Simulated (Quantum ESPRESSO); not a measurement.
# GaAs (F-43m): a volume series of phonon spectra, part 2 of 9

Wanted: mode Grüneisen parameters of GaAs and a free-energy fit over volumes.

Experimental results on record:
- volume expansion coefficient 16.2 1e-6/K, heat capacity C_P per formula unit 46.8 J/mol/K and bulk modulus 74.8 GPa near room temperature (given in “High-Throughput Prediction of Finite-Temperature Properties using the Quasi-Harmonic Approximation”, 2016, arXiv:1603.06924)

Quantum ESPRESSO 7.5; DFT PBE+D3(BJ), scalar-relativistic, plane waves, GBRV ultrasoft pseudopotentials.

So far. Step 2 (Probe on a coarse mesh): The start is under 0.36 GPa at this level and looks like an insulator or semiconductor on this mesh.

## (3) Relaxation

The vibrations must be taken about the equilibrium of this functional, not about the starting cell, so the structure is relaxed.

relax.in

```
&CONTROL
  calculation   = 'vc-relax'
  prefix        = 'x'
  outdir        = './tmp'
  pseudo_dir    = './pseudo'
  tprnfor       = .true.
  tstress       = .true.
  forc_conv_thr = 2.0d-05
  etot_conv_thr = 1.0d-07
  nstep         = 40
/
&SYSTEM
  ibrav           = 0
  nat             = 2
  ntyp            = 2
  ecutwfc         = 45.0
  ecutrho         = 270.0
  occupations     = 'fixed'
  nbnd            = 14
  vdw_corr        = 'grimme-d3'
  dftd3_version   = 4
  dftd3_threebody = .false.
/
&ELECTRONS
  conv_thr         = 1.0d-11
  mixing_beta      = 0.7
  electron_maxstep = 100
/
&IONS
/
&CELL
  press_conv_thr = 0.1
/
ATOMIC_SPECIES
 Ga     69.7230  Ga.upf
 As     74.9216  As.upf
CELL_PARAMETERS angstrom
     0.000000000    2.826850000    2.826850000
     2.826850000    0.000000000    2.826850000
     2.826850000    2.826850000    0.000000000
ATOMIC_POSITIONS crystal
 Ga     0.000000000   0.000000000   0.000000000
 As     0.250000000   0.250000000   0.250000000
K_POINTS automatic
 12 12 12 0 0 0
```

Started as:

```bash
$ OMP_NUM_THREADS=1 mpirun -n 8 pw.x -nk 8 -in relax.in > relax.out
```

Log:

```text
[banner, memory and clock lines left out]
Program PWSCF v.7.5

     Message from routine setup:
     using ibrav=0 with symmetry is DISCOURAGED, use correct ibrav instead

     G-vector sticks info

     bravais-lattice index     =            0
     lattice parameter (alat)  =       7.5547  a.u.
     unit-cell volume          =     304.8842 (a.u.)^3
     number of atoms/cell      =            2
     number of atomic types    =            2
     number of electrons       =        24.00
     number of Kohn-Sham states=           14
     kinetic-energy cutoff     =      45.0000  Ry
     charge density cutoff     =     270.0000  Ry
     scf convergence threshold =      1.0E-11
     mixing beta               =       0.7000
     number of iterations used =            8  plain     mixing
     energy convergence thresh.=      1.0E-07
     force convergence thresh. =      2.0E-05
     press convergence thresh. =      1.0E-01
     Exchange-correlation= SLA  PW   PBE  PBE
                           (   1   4   3   4   0   0   0)
     nstep                     =           40

     celldm(1)=   7.554690  celldm(2)=   0.000000  celldm(3)=   0.000000
     celldm(4)=   0.000000  celldm(5)=   0.000000  celldm(6)=   0.000000

     crystal axes: (cart. coord. in units of alat)
               a(1) = (   0.000000   0.707107   0.707107 )
               a(2) = (   0.707107   0.000000   0.707107 )
               a(3) = (   0.707107   0.707107   0.000000 )

     reciprocal axes: (cart. coord. in units 2 pi/alat)
               b(1) = ( -0.707107  0.707107  0.707107 )
               b(2) = (  0.707107 -0.707107  0.707107 )
               b(3) = (  0.707107  0.707107 -0.707107 )

     PseudoPot. # 1 for Ga read from file:
     ./pseudo/Ga.upf
     Pseudo is Ultrasoft + core correction, Zval = 19.0
     Using radial grid of  871 points,  6 beta functions with:
                l(1) =   0
                l(2) =   0
                l(3) =   1
                l(4) =   1
                l(5) =   2
                l(6) =   2
     Q(r) pseudized with  8 coefficients,  rinner =    1.250   1.250   1.250
                                                       1.250   1.250

     PseudoPot. # 2 for As read from file:
     ./pseudo/As.upf
     Pseudo is Ultrasoft + core correction, Zval =  5.0
     Using radial grid of  875 points,  6 beta functions with:
                l(1) =   0
                l(2) =   0
                l(3) =   1
                l(4) =   1
                l(5) =   2
                l(6) =   2
     Q(r) pseudized with  8 coefficients,  rinner =    1.300   1.300   1.300
                                                       1.300   1.300

     atomic species   valence    mass     pseudopotential
     Ga               19.00    69.72300     Ga( 1.00)
     As                5.00    74.92160     As( 1.00)

     24 Sym. Ops. (no inversion) found

   Cartesian axes

     site n.     atom                  positions (alat units)
         1        Ga     tau(   1) = (   0.0000000   0.0000000   0.0000000  )
         2        As     tau(   2) = (   0.3535534   0.3535534   0.3535534  )

     DFT-D3 Dispersion Correction (no 3-body):
       Reference C6 values for interpolation:

         atom   Coordination number   C6
         Ga         0.000           967.50
         Ga         0.960           843.30
         Ga         1.931           515.75
         Ga         2.923           344.63
         As         0.000           525.90
         As         0.989           508.38
         As         1.979           482.50
         As         2.971           448.57

       Values used:

         atom   Coordination number  R0_AB[au]  C6      C8
         Ga         4.176            3.740    344.63  38742.76
         As         4.254            3.461    448.57  34550.01

         Molecular C6 ( Ry / a.u.^6 ) =      1579.27

     number of k points=    72
                       cart. coord. in units 2pi/alat
        k(    1) = (   0.0000000   0.0000000   0.0000000), wk =   0.0011574
        k(    2) = (   0.0589256   0.0589256  -0.0589256), wk =   0.0092593
        k(    3) = (   0.1178511   0.1178511  -0.1178511), wk =   0.0092593
        k(    4) = (   0.1767767   0.1767767  -0.1767767), wk =   0.0092593
        k(    5) = (   0.2357023   0.2357023  -0.2357023), wk =   0.0092593
        k(    6) = (   0.2946278   0.2946278  -0.2946278), wk =   0.0092593
        k(    7) = (  -0.3535534  -0.3535534   0.3535534), wk =   0.0046296
        k(    8) = (   0.1178511   0.0000000  -0.0000000), wk =   0.0069444
        k(    9) = (   0.1767767   0.0589256  -0.0589256), wk =   0.0277778
        k(   10) = (   0.2357023   0.1178511  -0.1178511), wk =   0.0277778
        k(   11) = (   0.2946278   0.1767767  -0.1767767), wk =   0.0277778
        k(   12) = (   0.3535534   0.2357023  -0.2357023), wk =   0.0277778
        k(   13) = (  -0.2946278  -0.4124790   0.4124790), wk =   0.0277778
        k(   14) = (  -0.2357023  -0.3535534   0.3535534), wk =   0.0277778
        k(   15) = (  -0.1767767  -0.2946278   0.2946278), wk =   0.0277778
        k(   16) = (  -0.1178511  -0.2357023   0.2357023), wk =   0.0277778
[...]
Dense  grid:    22995 G-vectors     FFT dimensions: (  40,  40,  40)

     Smooth grid:    12387 G-vectors     FFT dimensions: (  36,  36,  36)

     Initial potential from superposition of free atoms

     starting charge      22.9998, renormalised to      24.0000
     Starting wfcs are   16 randomized atomic wfcs

     per-process dynamical memory:    37.2 Mb

     Self-consistent Calculation

     iteration #  1     ecut=    45.00 Ry     beta= 0.70
     Davidson diagonalization with overlap
     ethr =  1.00E-02,  avg # of iterations =  3.2

     total energy              =    -451.53461302 Ry
     estimated scf accuracy    <       6.43228521 Ry

     iteration #  2     ecut=    45.00 Ry     beta= 0.70
     Davidson diagonalization with overlap
     ethr =  1.00E-02,  avg # of iterations =  3.0

     total energy              =    -455.01324660 Ry
     estimated scf accuracy    <       6.20705245 Ry

     iteration #  3     ecut=    45.00 Ry     beta= 0.70
     Davidson diagonalization with overlap
     ethr =  1.00E-02,  avg # of iterations =  2.1

     total energy              =    -455.71436588 Ry
     estimated scf accuracy    <       0.38384718 Ry

     iteration #  4     ecut=    45.00 Ry     beta= 0.70
     Davidson diagonalization with overlap
     ethr =  1.60E-03,  avg # of iterations =  2.2

     total energy              =    -455.69332090 Ry
     estimated scf accuracy    <       0.09271564 Ry

[...]
Ga         4.161            3.740    344.63  38742.76
         As         4.235            3.461    448.57  34550.01

         Molecular C6 ( Ry / a.u.^6 ) =      1579.27

     number of k points=    72
                       cart. coord. in units 2pi/alat
[...]
k(   65) = (  -0.2349414  -0.4698828   0.7048242), wk =   0.0277778
        k(   66) = (  -0.1762060  -0.4111474   0.6460888), wk =   0.0555556
        k(   67) = (  -0.1174707  -0.3524121   0.5873535), wk =   0.0277778
        k(   68) = (  -0.1174707  -0.4698828   0.7048242), wk =   0.0277778
        k(   69) = (  -0.0587353  -0.4111474   0.6460888), wk =   0.0555556
        k(   70) = (   0.0000000  -0.3524121   0.5873535), wk =   0.0277778
        k(   71) = (  -0.7048242   0.2349414   0.0000000), wk =   0.0138889
        k(   72) = (  -0.7048242   0.3524121   0.0000000), wk =   0.0069444

     Dense  grid:    23049 G-vectors     FFT dimensions: (  40,  40,  40)

     Smooth grid:    12507 G-vectors     FFT dimensions: (  36,  36,  36)

     Initial potential from superposition of free atoms

     starting charge      22.9998, renormalised to      24.0000
     Starting wfcs are   16 randomized atomic wfcs

     per-process dynamical memory:    42.4 Mb

     Self-consistent Calculation

[...]
c_bands:  1 eigenvalues not converged
     c_bands:  1 eigenvalues not converged
[...]
total energy              =    -455.71237387 Ry
[...]
iteration # 11     ecut=    45.00 Ry     beta= 0.70
     Davidson diagonalization with overlap
     ethr =  8.38E-10,  avg # of iterations =  2.0

     total energy              =    -455.71237385 Ry
     estimated scf accuracy    <       0.00000008 Ry

     iteration # 12     ecut=    45.00 Ry     beta= 0.70
     Davidson diagonalization with overlap
     ethr =  3.48E-10,  avg # of iterations =  2.0

     total energy              =    -455.71237388 Ry
     estimated scf accuracy    <       0.00000004 Ry

     iteration # 13     ecut=    45.00 Ry     beta= 0.70
     Davidson diagonalization with overlap
     ethr =  1.67E-10,  avg # of iterations =  2.0

     total energy              =    -455.71237389 Ry
     estimated scf accuracy    <          6.6E-10 Ry

     iteration # 14     ecut=    45.00 Ry     beta= 0.70
     Davidson diagonalization with overlap
     ethr =  2.75E-12,  avg # of iterations =  3.6

     total energy              =    -455.71237389 Ry
     estimated scf accuracy    <          5.9E-11 Ry

     iteration # 15     ecut=    45.00 Ry     beta= 0.70
     Davidson diagonalization with overlap
     ethr =  2.46E-13,  avg # of iterations =  3.9

     total energy              =    -455.71237389 Ry
     estimated scf accuracy    <          8.1E-11 Ry

     iteration # 16     ecut=    45.00 Ry     beta= 0.70
     Davidson diagonalization with overlap
     ethr =  2.46E-13,  avg # of iterations =  2.4

     total energy              =    -455.71237389 Ry
     estimated scf accuracy    <          3.6E-11 Ry

     iteration # 17     ecut=    45.00 Ry     beta= 0.70
     Davidson diagonalization with overlap
     ethr =  1.51E-13,  avg # of iterations =  2.0

     total energy              =    -455.71237389 Ry
     estimated scf accuracy    <          1.3E-12 Ry

     iteration # 18     ecut=    45.00 Ry     beta= 0.70
     Davidson diagonalization with overlap
     ethr =  1.00E-13,  avg # of iterations =  1.0

     End of self-consistent calculation

          k = 0.0000 0.0000 0.0000 (  1471 PWs)   bands (ev):

[...]
k = 0.3524 0.0000 0.0000 (  1587 PWs)   bands (ev):

[...]
k = 0.4699 0.1175-0.1175 (  1578 PWs)   bands (ev):

[...]
k = 0.0000-0.3524 0.3524 (  1564 PWs)   bands (ev):

[...]
k = 0.4699 0.0000-0.0000 (  1580 PWs)   bands (ev):

[...]
k = 0.5286 0.0587-0.0587 (  1583 PWs)   bands (ev):

[...]
k = 0.5874-0.0000 0.0000 (  1592 PWs)   bands (ev):

[...]
k = 0.0000-0.5874 0.5874 (  1582 PWs)   bands (ev):

[...]
k =-0.7048 0.0000 0.0000 (  1588 PWs)   bands (ev):

[...]
k = 0.2349 0.1175 0.0000 (  1564 PWs)   bands (ev):

[...]
k = 0.2937 0.1762-0.0587 (  1565 PWs)   bands (ev):

[...]
k = 0.3524 0.2349-0.1175 (  1571 PWs)   bands (ev):

[...]
k = 0.3524 0.1175-0.0000 (  1568 PWs)   bands (ev):

[...]
k = 0.4111 0.1762-0.0587 (  1571 PWs)   bands (ev):

[...]
k = 0.4699 0.1175-0.0000 (  1566 PWs)   bands (ev):

[...]
k = 0.0000-0.3524 0.4699 (  1568 PWs)   bands (ev):

[...]
k =-0.1175-0.5874 0.7048 (  1574 PWs)   bands (ev):

[...]
k =-0.0587-0.5286 0.6461 (  1579 PWs)   bands (ev):

[...]
k =-0.0000-0.4699 0.5874 (  1572 PWs)   bands (ev):

[...]
k =-0.7048 0.1175 0.0000 (  1572 PWs)   bands (ev):

[...]
k =-0.2349-0.4699 0.7048 (  1572 PWs)   bands (ev):

   -87.1355 -87.1354 -87.1352  -7.6414  -7.5299  -7.5232  -7.4892  -7.4730
[...]
k =-0.1762-0.4111 0.6461 (  1571 PWs)   bands (ev):

   -87.1355 -87.1353 -87.1352  -7.6469  -7.5293  -7.5195  -7.4878  -7.4744
[...]
k =-0.1175-0.3524 0.5874 (  1566 PWs)   bands (ev):

   -87.1355 -87.1353 -87.1351  -7.6488  -7.5293  -7.5183  -7.4868  -7.4753
[...]
k =-0.1175-0.4699 0.7048 (  1580 PWs)   bands (ev):

   -87.1355 -87.1355 -87.1353  -7.6534  -7.5239  -7.5150  -7.4926  -7.4720
    -3.2129   0.7735   3.8027   4.3973  10.4646  10.7772

          k =-0.0587-0.4111 0.6461 (  1580 PWs)   bands (ev):

   -87.1356 -87.1355 -87.1352  -7.6536  -7.5258  -7.5139  -7.4902  -7.4741
    -3.0494   0.6138   3.5367   4.2612  10.7328  11.8642

          k = 0.0000-0.3524 0.5874 (  1581 PWs)   bands (ev):

   -87.1356 -87.1356 -87.1352  -7.6512  -7.5278  -7.5155  -7.4884  -7.4753
    -3.1151   0.6888   3.4277   4.4604  10.9316  12.2510

          k =-0.7048 0.2349 0.0000 (  1586 PWs)   bands (ev):

   -87.1357 -87.1355 -87.1353  -7.6576  -7.5214  -7.5122  -7.4937  -7.4718
    -2.9893   0.5183   3.8623   4.0050  10.4433  10.6005

          k =-0.7048 0.3524 0.0000 (  1564 PWs)   bands (ev):

   -87.1354 -87.1354 -87.1351  -7.6541  -7.5261  -7.5128  -7.4897  -7.4749
    -2.9751   0.5680   3.6745   3.8655  11.7445  11.8799

     highest occupied, lowest unoccupied level (ev):     7.1631    7.6150

!    total energy              =    -455.71237389 Ry
     estimated scf accuracy    <          6.2E-14 Ry

     The total energy is the sum of the following terms:
     one-electron contribution =    -408.13917148 Ry
     hartree contribution      =     211.94645734 Ry
     xc contribution           =     -80.14539340 Ry
     ewald contribution        =    -179.32701137 Ry
     DFT-D3 Dispersion         =      -0.04725498 Ry

     convergence has been achieved in  18 iterations

     Forces acting on atoms (cartesian axes, Ry/au):

     atom    1 type  1   force =    -0.00000000    0.00000000    0.00000000
     atom    2 type  2   force =     0.00000000    0.00000000    0.00000000

     Total force =     0.000000     Total SCF correction =     0.000000

     Computing stress (Cartesian axis) and pressure

          total   stress  (Ry/bohr**3)                   (kbar)     P=        0.13
   0.00000088  -0.00000000  -0.00000000            0.13       -0.00       -0.00
  -0.00000000   0.00000088  -0.00000000           -0.00        0.13       -0.00
  -0.00000000  -0.00000000   0.00000088           -0.00       -0.00        0.13

     XML data file, charge density, pseudopotentials, collected wavefunctions
```

The job ended after 12 s (8 MPI ranks of AMD EPYC 9B45 (Zen 5), shared host; 94 s of CPU time).

The steps of the relaxation:

```csv
step,energy less that of the first step (eV),largest force (eV/Å),volume (Å³)
1,0.0000,0.0000,45.18
2,-0.0006,0.0000,45.34
3,-0.0009,0.0000,45.52
4,-0.0009,0.0000,45.62
5,-0.0009,0.0000,45.62
6,-0.0021,0.0000,45.62
```

```csv
"conventional cell, symmetrised",before,after,change
a (Å),5.654,5.672,+0.3 %
b (Å),5.654,5.672,+0.3 %
c (Å),5.654,5.672,+0.3 %
volume (Å³/atom),22.59,22.81,+1.0 %
```

The relaxed structure:

```
CELL_PARAMETERS angstrom
0.00000 2.83600 2.83600
2.83600 0.00000 2.83600
2.83600 2.83600 0.00000
ATOMIC_POSITIONS crystal
Ga 0.00000 0.00000 0.00000
As 0.25000 0.25000 0.25000
```

This step gave:

```
volume per atom   : 22.81 Å³
pressure          : 0.01300 GPa
gap on the k-mesh : 0.4519 eV
```

After the last step pw.x solved the final cell once more on a basis chosen for it, which moves the energy without moving the atoms.

[end of part 2 of 9]

[Logs are printed without paths, hosts, clocks, repeated set-up lines and the standing remarks that a program may print on its own settings, such as how far it seeks lower states.]

[Hosts, paths, dates, database ids (printed as entryN), source tags and the programs' standing remarks are cut or masked in the printed files.]

[A step with changed settings may run another functional than the one named; its input shows which.]

[Of the runs on displaced cells, only some may be shown.]
